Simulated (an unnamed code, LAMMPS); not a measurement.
# Gaps and forces of glassy CaAl2SiO6 (130 atoms) up the ladder of functionals

Wanted: a ladder of functionals for glassy CaAl2SiO6 (130 atoms) at one geometry.

Method: Kohn-Sham DFT, PBE, PAW (set soft_2), plane waves, in the unnamed code.

Measured values to set the calculation against. A Ca0.33Al0.67Si0.33O2 glass plate was measured by high-energy x-ray diffraction at 20 K and the Si-O distance was fitted in the PDF (“Polyhedral units and network connectivity in calcium aluminosilicate glasses from high-energy x-ray diffraction”, 2000, arxiv:cond-mat/0007490): nearest Si–O distance 1.6 Å; nearest Al–O distance 1.75 Å; number of O about Al 3.95; nearest Ca–O distance 2.34 Å; number of O about Ca 5.3.

### Step 1. The structure

The cell holds 130 atoms: 26 Al, 13 Ca, 78 O and 13 Si. Its edges and angles: a = 11.756 Å, b = 11.756 Å, c = 11.756 Å, α = 90.0°, β = 90.0°, γ = 90.0°. 130 atoms (26 Al, 13 Ca, 78 O, 13 Si) placed at random at 2.9 g/cm³, melted at 4500 K for 20 ps at fixed volume with the Morse and Coulomb pair potential with partial charges (Pedone, Malavasi, Menziani, Cormack and Segre, J. Phys. Chem. B 110, 11780 (2006)). Quenched from 4500 K to 300 K at 20 K/ps and fixed volume, held 5 ps.

What the set-up can't give: The quench rate of 20 K/ps is orders of magnitude faster than experiment, which tends to freeze in extra defects. The network of bonds at the start is that of the classical potential that made the cell, and needn't be the one that DFT or experiment would give. Only the Γ point is sampled, in a cell whose shortest periodic width is 12 Å.

### Step 2. How the cell was made

A classical potential makes the cell, at a small fraction of what the same run would cost in DFT.

This step: classical MD, Morse and Coulomb pair potential with partial charges (Pedone, Malavasi, Menziani, Cormack and Segre, J. Phys. Chem. B 110, 11780 (2006)) (LAMMPS 22 Jul 2025 - Update 4).

Contents of in.lmp:

```
# melt-quench of Al26Ca13O78Si13
units metal
atom_style charge
boundary p p p
region box block 0 11.7561 0 11.7561 0 11.7561
create_box 4 box
mass 1 26.9815   # Al
mass 2 40.0780   # Ca
mass 3 15.9990   # O
mass 4 28.0850   # Si
create_atoms 1 random 26 198728 NULL overlap 1.5 maxtry 2000
create_atoms 2 random 13 198735 NULL overlap 1.5 maxtry 2000
create_atoms 3 random 78 198742 NULL overlap 1.5 maxtry 2000
create_atoms 4 random 13 198749 NULL overlap 1.5 maxtry 2000
pair_style hybrid/overlay pedone 5.5 coul/long 8.0
pair_coeff * * coul/long
pair_coeff 1 3 pedone 0.361581 1.900442 2.164818 0.9   # Al-O
pair_coeff 2 3 pedone 0.030211 2.241334 2.923245 5   # Ca-O
pair_coeff 3 3 pedone 0.042395 1.379316 3.618701 22   # O-O
pair_coeff 3 4 pedone 0.340554 2.006700 2.100000 1   # Si-O
set type 1 charge 1.8
set type 2 charge 1.2
set type 3 charge -1.2
set type 4 charge 2.4
kspace_style pppm 1.0e-4
neigh_modify delay 0 every 1 check yes
thermo_style custom step time temp pe press density
thermo_modify norm yes
timestep 0.002
thermo 100
min_style cg
minimize 1e-4 1e-4 200 2000
reset_timestep 0
velocity all create 4500 198729 mom yes dist gaussian
# [... 11 lines left out ...]
fix md all nvt temp 4500 300 0.2
run 105000 post no
unfix md
thermo 1250
fix md all nvt temp 300 300 0.2
run 2500 post no
unfix md
write_dump all custom glass.dump id type xs ys zs modify sort id
```

Started as:

```console
$ lmp -in in.lmp -log none -nocite
```

Numbers of over 12 decimals in the logs are rounded to 6 here.

The program printed:

```text
LAMMPS (22 Jul 2025 - Update 4)
Created orthogonal box = (0 0 0) to (11.7561 11.7561 11.7561)
Created 26 atoms
Created 13 atoms
Created 78 atoms
Created 13 atoms
PPPM initialization ...
  G vector (1/distance) = 0.37533985
  grid = 12 12 12
  estimated relative force accuracy = 7.6430251e-05
   Step          Time           Temp          PotEng         Press         Density
         0   0              0             -3.7219608      726180.96      2.897998
        72   0.144          0             -13.3929       -15314.438      2.897998
72 steps with 130 atoms
Minimization stats:
  Stopping criterion = energy tolerance
  Energy initial, next-to-last, final =
     -3.72196084339106  -13.3917352261489  -13.3929004866362
  Force two-norm initial, final = 309.37289 2.6398633
  Iterations, force evaluations = 72 90
   Step          Time           Temp          PotEng         Press         Density
[... 7 lines left out ...]
      3332   6.664          4309.2555     -12.776076      82096.156      2.897998
      4998   9.996          3972.2231     -12.879757      66853.607      2.897998
      6664   13.328         4904.0303     -12.777107      77586.325      2.897998
      8330   16.66          4262.4727     -12.890315      85955.297      2.897998
      9996   19.992         4406.9798     -12.814747      48193.296      2.897998
[... 1 line left out ...]
10000 steps with 130 atoms
   Step          Time           Temp          PotEng         Press         Density
[... 12 lines left out ...]
105000 steps with 130 atoms
   Step          Time           Temp          PotEng         Press         Density
    116000   232            284.1325      -13.52973      -647.66829      2.897998
    116250   232.5          304.65418     -13.522209     -7462.8347      2.897998
    117500   235            317.21615     -13.52929      -2344.7143      2.897998
    118500   237            274.92999     -13.533545     -12704.935      2.897998
2500 steps with 130 atoms
```

### Step 3. Plane-wave single point

This run is the reference for what follows, at a cutoff of 420 eV.

Contents of input.yaml:

```yaml
crystal:
  lattice:
    - [11.7561, 0.0, 0.0]
    - [0.0, 11.7561, 0.0]
    - [0.0, 0.0, 11.7561]
  atoms:
    - { symbol: Al, position: [0.76571, 0.4467, 0.09415] }
    - { symbol: Al, position: [0.42123, 0.84362, 0.48376] }
    - { symbol: Al, position: [0.35658, 0.88318, 0.11] }
    - { symbol: Al, position: [0.2523, 0.11597, 0.24256] }
    - { symbol: Al, position: [0.01744, 0.32575, 0.16481] }
    - { symbol: Al, position: [0.20854, 0.75933, 0.91599] }
    - { symbol: Al, position: [0.44533, 0.09428, 0.40958] }
    - { symbol: Al, position: [0.07989, 0.55647, 0.23965] }
    - { symbol: Al, position: [0.76001, 0.31342, 0.6271] }
    - { symbol: Al, position: [0.19606, 0.52687, 0.8036] }
    - { symbol: Al, position: [0.55076, 0.0176, 0.17572] }
    - { symbol: Al, position: [0.17792, 0.52336, 0.02698] }
    - { symbol: Al, position: [0.24429, 0.52551, 0.4302] }
    - { symbol: Al, position: [0.45358, 0.36079, 0.39261] }
    - { symbol: Al, position: [0.22757, 0.76313, 0.30766] }
    - { symbol: Al, position: [0.50962, 0.01835, 0.65342] }
    - { symbol: Al, position: [0.77616, 0.99013, 0.40019] }
    - { symbol: Al, position: [0.07221, 0.87504, 0.77608] }
    - { symbol: Al, position: [0.26729, 0.38531, 0.22143] }
    - { symbol: Al, position: [0.58989, 0.49252, 0.55595] }
    - { symbol: Al, position: [0.75736, 0.02526, 0.64722] }
    - { symbol: Al, position: [0.37111, 0.85678, 0.78085] }
    - { symbol: Al, position: [0.91469, 0.84642, 0.57239] }
    - { symbol: Al, position: [0.10676, 0.27222, 0.9676] }
    - { symbol: Al, position: [0.80549, 0.90659, 0.16179] }
    - { symbol: Al, position: [0.48733, 0.66041, 0.92797] }
    - { symbol: Ca, position: [0.6362, 0.89979, 0.92035] }
    - { symbol: Ca, position: [0.97912, 0.16618, 0.64875] }
    - { symbol: Ca, position: [0.88128, 0.40712, 0.36777] }
    - { symbol: Ca, position: [0.8095, 0.17342, 0.14749] }
    - { symbol: Ca, position: [0.66992, 0.50992, 0.80678] }
    - { symbol: Ca, position: [0.19536, 0.26621, 0.50349] }
    [... 92 atom lines left out ...]
    - { symbol: Si, position: [0.0318, 0.46533, 0.59943] }
    - { symbol: Si, position: [0.8205, 0.62605, 0.54853] }
    - { symbol: Si, position: [0.471, 0.29046, 0.66832] }
    - { symbol: Si, position: [0.96708, 0.75653, 0.31156] }
    - { symbol: Si, position: [0.64556, 0.6904, 0.13119] }
    - { symbol: Si, position: [0.85219, 0.32966, 0.88092] }
kpoints:
  mp_grid: { grid: [1, 1, 1] }
hamiltonian:
  xc: pbe
scf:
  occupations: { method: fixed }
output:
  forces: true
  stress: true
  populations: true
  dos:
    method: { smearing: { sigma: 0.08 } }
    de: 0.1
    projected: { site_lists: { Al: [Al], Ca: [Ca], O: [O], Si: [Si] } }
  eigenvalues: true
  write_density: true
  write_potential: true
  volumetric_format: npy
```

Started as:

```console
$ dft run input.yaml --threads 5 --pin off --max-ram 76800MiB --backend cuda --events-out ev --progress --plain --runs-dir out
```

The program printed:

```text
Engine: dft, x86_64-unknown-linux-gnu
Pseudopotentials: kind: paw
Pseudopotential: Al, paw, valence charge 3, recommended cutoff 420 eV (normal), Al.paw
Pseudopotential: Ca, paw, valence charge 10, recommended cutoff 420 eV (normal), Ca.paw
Pseudopotential: O, paw, valence charge 6, recommended cutoff 420 eV (normal), O.paw
Pseudopotential: Si, paw, valence charge 4, recommended cutoff 420 eV (normal), Si.paw
Functional definition: PBE
  parameter kappa = 0.804
  parameter beta = 0.066725
  exchange = pbe_x(kappa = kappa, mu = beta*pi^2/3)
  correlation = pbe_c(beta = beta)
device memory: the entry about to start is reckoned to put 4.9 GiB on a device that reports 78.6 GiB free
GPU FFT provider: cuFFT
GPU libraries: cuBLAS 13.8.2, cuFFT 12.4.0, cuSOLVER 12.3.4
Crystal: 130 atoms, lattice volume = 1624.762 Å³
Basis set: ecut = 420 eV, 31559 PW (Γ), exchange–correlation on 160×160×160 points (8 copies of the dense FFT grid, shifted against one another)
Bands: 494, of which v1, the nominal top of the filled ones, is band 364 counted from 1 (363 counted from 0)
Symmetry: 1 space group operations
Space group: P1 (ITA 1), of the structure as read, at distance tolerance 1.2e-4 Å
k-points: 1
Non-local potential: Al, projectors of the file, l = 0: 2, l = 1: 2, l = 2: 1
Non-local potential: Ca, projectors of the file, l = 0: 3, l = 1: 2, l = 2: 2
Non-local potential: O, projectors of the file, l = 0: 2, l = 1: 2, l = 2: 1
Non-local potential: Si, projectors of the file, l = 0: 2, l = 1: 2, l = 2: 2
PAW form: soft (Blöchl's): semilocal exchange-correlation on the pseudo side does not see the compensation charge
PAW one-centre angular grid: Al, 110 points (default); XC on 64 Gauss nodes
PAW one-centre angular grid: Ca, 110 points (default); XC on 64 Gauss nodes
PAW one-centre angular grid: O, 110 points (default); XC on 64 Gauss nodes
PAW one-centre angular grid: Si, 110 points (default); XC on 64 Gauss nodes
Initial density: superposition of atomic densities (neutral atoms: chi_scale 0, normalization atom), corrected by the library's trained network
Initial wavefunctions: pseudopotential atomic-orbital guess
GPU buffer pool allocated for 512000 grid points (all kernels)
GPU transforms: local potential and band sums: pruned to the plane-wave sphere, on 80×80×80
Functional: x = pbe(κ = 0.804, μ = 0.219515), c = pbe(β = 0.066725)
SCF iter   1: F=—  HF=-90290.834797 eV  |F-HF|=—  |Δ(HF+E_count)|=         —  Δρ=2.17e-3  dr2=9.48e-2  ethr=1.77e-3  ⟨swp⟩=6.0  Hψ=1757  notcnv=0  defer=126
preconditioner: auto → Resta (q_TF=auto, 2.387 Å⁻¹)  ε∞=3.4  [insulator: Δε(μ)=3.453 eV  Ē_g=15.756 eV  n_scr=364 (ndim 8)  ℏωp=24.4 eV  f_vac=0.072  ε∞_Penn≈3.4]
SCF iter   2: F=—  HF=-90290.860879 eV  |F-HF|=—  |Δ(HF+E_count)|=   2.61e-2  Δρ=1.15e-3  dr2=2.24e-2  ethr=1.30e-5  ⟨swp⟩=2.0  Hψ=921  notcnv=0  defer=128
SCF iter   3: F=—  HF=-90290.865798 eV  |F-HF|=—  |Δ(HF+E_count)|=   4.92e-3  Δρ=4.98e-4  dr2=6.17e-3  ethr=3.07e-6  ⟨swp⟩=3.0  Hψ=612  notcnv=0  defer=128
SCF iter   4: F=—  HF=-90290.865149 eV  |F-HF|=—  |Δ(HF+E_count)|=   6.49e-4  Δρ=1.63e-4  dr2=4.48e-4  ethr=8.48e-7  ⟨swp⟩=2.0  Hψ=610  notcnv=0  defer=128
SCF iter   5: F=—  HF=-90290.865203 eV  |F-HF|=—  |Δ(HF+E_count)|=   5.44e-5  Δρ=8.06e-5  dr2=1.05e-4  ethr=6.16e-8  ⟨swp⟩=2.0  Hψ=632  notcnv=0  defer=128
SCF iter   6: F=—  HF=-90290.866132 eV  |F-HF|=—  |Δ(HF+E_count)|=   9.29e-4  Δρ=4.68e-5  dr2=3.01e-5  ethr=1.44e-8  ⟨swp⟩=2.0  Hψ=758  notcnv=0  defer=128
SCF iter   7: F=—  HF=-90290.866832 eV  |F-HF|=—  |Δ(HF+E_count)|=   7.00e-4  Δρ=1.34e-5  dr2=2.70e-6  ethr=4.14e-9  ⟨swp⟩=2.0  Hψ=731  notcnv=0  defer=128
SCF iter   8: F=—  HF=-90290.866835 eV  |F-HF|=—  |Δ(HF+E_count)|=   2.39e-6  Δρ=9.34e-6  dr2=1.23e-6  ethr=3.70e-10  ⟨swp⟩=2.0  Hψ=650  notcnv=0  defer=128
SCF iter   9: F=-90290.866835 eV  HF=-90290.866835 eV  |F-HF|=3.64e-8  |Δ(HF+E_count)|=   1.15e-7  Δρ=2.48e-6  dr2=9.38e-8  ethr=1.37e-11  ⟨swp⟩=23.0  Hψ=5461  notcnv=0
SCF 1 converged in 9 iterations: F = -90290.866835 eV  dr2 = 9.38e-8
  greatest PAW one-centre occupation: 0.995 electrons in one spin orbital (limit 2), on the Ca atom at site 35 (counted from 0), in its partial waves of l = 0
SCF converged after 9 iterations
Free energy (F): -90290.866835 eV
Harris-Foulkes:  -90290.866835 eV  (|F-HF|=3.64e-8)
Internal energy: -90290.866835 eV  (E = F + TS)
E sigma→0 (E₀):  -90290.866835 eV
Fermi energy:    5.367960 eV
--- Per-component energies (eV) ---
  E_band       = -3102.808012
  E_kinetic    = 18817.433562
  E_local      = -44924.049749  (includes V_loc(G=0)·N_el)
  E_nonlocal   = 5157.309693
  E_hartree    = 16372.687778
  E_xc         = -9397.403420
  E_vxc        = -11069.763309  (∫ρ·V_xc dr)
  E_paw        = -42375.997476  (= ΣΔE_a)
  E_vpaw       = -3829.307095  (= ΣTr[D̂ρ^β])
  E_aug_tail   = 0.197865  (compensation charges beyond the density's cutoff)
  E_ewald      = -33941.045088
  E_smearing   = -0.000000  (= −TS)
  E_closure    = -0.000000  (closes the sum)
  Σ components = -90290.866835   (vs F -90290.866835, Δ=0.00e0)
--- Forces (eV/Å), atoms counted from 1 ---
  atom   1  Al     1.37448716    -0.69476182    -1.10816409
  atom   2  Al    -0.76864769     0.34409130     0.61283393
  atom   3  Al    -1.23218232     0.42405597    -0.17119678
  atom   4  Al    -0.25630060     2.93875315     0.42394715
  atom   5  Al     1.25927457    -0.48814068     0.45695709
  atom   6  Al     0.14933274     3.05306339    -1.17063179
  atom   7  Al     0.69643177    -1.09786378    -0.60705680
  atom   8  Al     2.31486839     0.47989030    -0.45264108
  atom   9  Al    -1.35657759    -1.40783524    -1.03106669
  atom  10  Al     1.78746073    -1.09755517    -2.00964788
  atom  11  Al     0.99989035     0.53957133     0.12929142
  atom  12  Al     0.46766366    -0.85794850     2.53575145
  atom  13  Al    -1.34837854     0.25495075     0.69136159
  atom  14  Al    -0.71166511    -1.67592003    -0.56356776
[...]
atom 129  Si     1.07312537    -0.28111770    -1.56678741
  atom 130  Si     0.52616622    -2.60315509     0.18991144
  max |Σ_I F_I| component: 2.41e-4 eV/Å
--- Stress (GPa, compression-positive) ---
        4.638590      -0.628051      -0.693818
       -0.628055       7.622173       1.224996
       -0.693829       1.224997       8.423615
  P = ⅓ Tr σ = 6.8948 GPa (68.948 kbar)
--- Band table (eV) ---
  k-point 0: bands = ["-34.8466", "-34.6698", "-34.4279", "-34.3696", [... 478 levels ...], "14.2447", "14.2682", "14.3563", "14.3833", "14.4065", "14.4667", "14.4872", "14.5115", "14.5785", "14.6078", "14.6374", "14.6423"]
--- Löwdin populations: 130 sites ---
  site symbol       q [e]
     0     Al      1.7266
     1     Al      1.6796
     2     Al      1.7316
[...]
129     Si      2.3572
  spilling = 0.011864 (of n_electrons = 728.000000)
```

It took 4.3 s on 1 × NVIDIA H100 80GB HBM3 with 5 threads of AMD EPYC 7R13 (Zen 3), shared host; peak memory 1.2 GiB.

In the SCF lines HF is the Harris–Foulkes energy and dr2 the Hartree energy of the density residual, in eV; the loop may stop once dr2 is under the threshold and the program's other checks hold. Hψ counts applications of the Hamiltonian.

That memory is the host's; the program planned up to 4.9 GiB on the GPU.

Read from the output:

* free energy: -90290.8668 eV
* free energy per atom: -694.5451 eV/atom
* SCF cycles: 9
* pressure: 6.895 GPa
* r.m.s. force component: 1.079 eV/Å
* longest force: 4.254 eV/Å
* Fermi energy: 5.368 eV
* gap (highest filled to lowest empty level): 3.391 eV
* spilling of the projection: 0.01186

The r.m.s. force component of 1.1 eV/Å and the pressure of 6.9 GPa set the scale for the differences below.

(Continued in part 2 of 3.)

[Logs are printed without paths, hosts, clocks, repeated set-up lines and the standing remarks that a program may print on its own settings, such as how far it seeks lower states.]

[Hosts, paths, dates, database ids (printed as entryN), source tags and the programs' standing remarks are cut or masked in the printed files.]
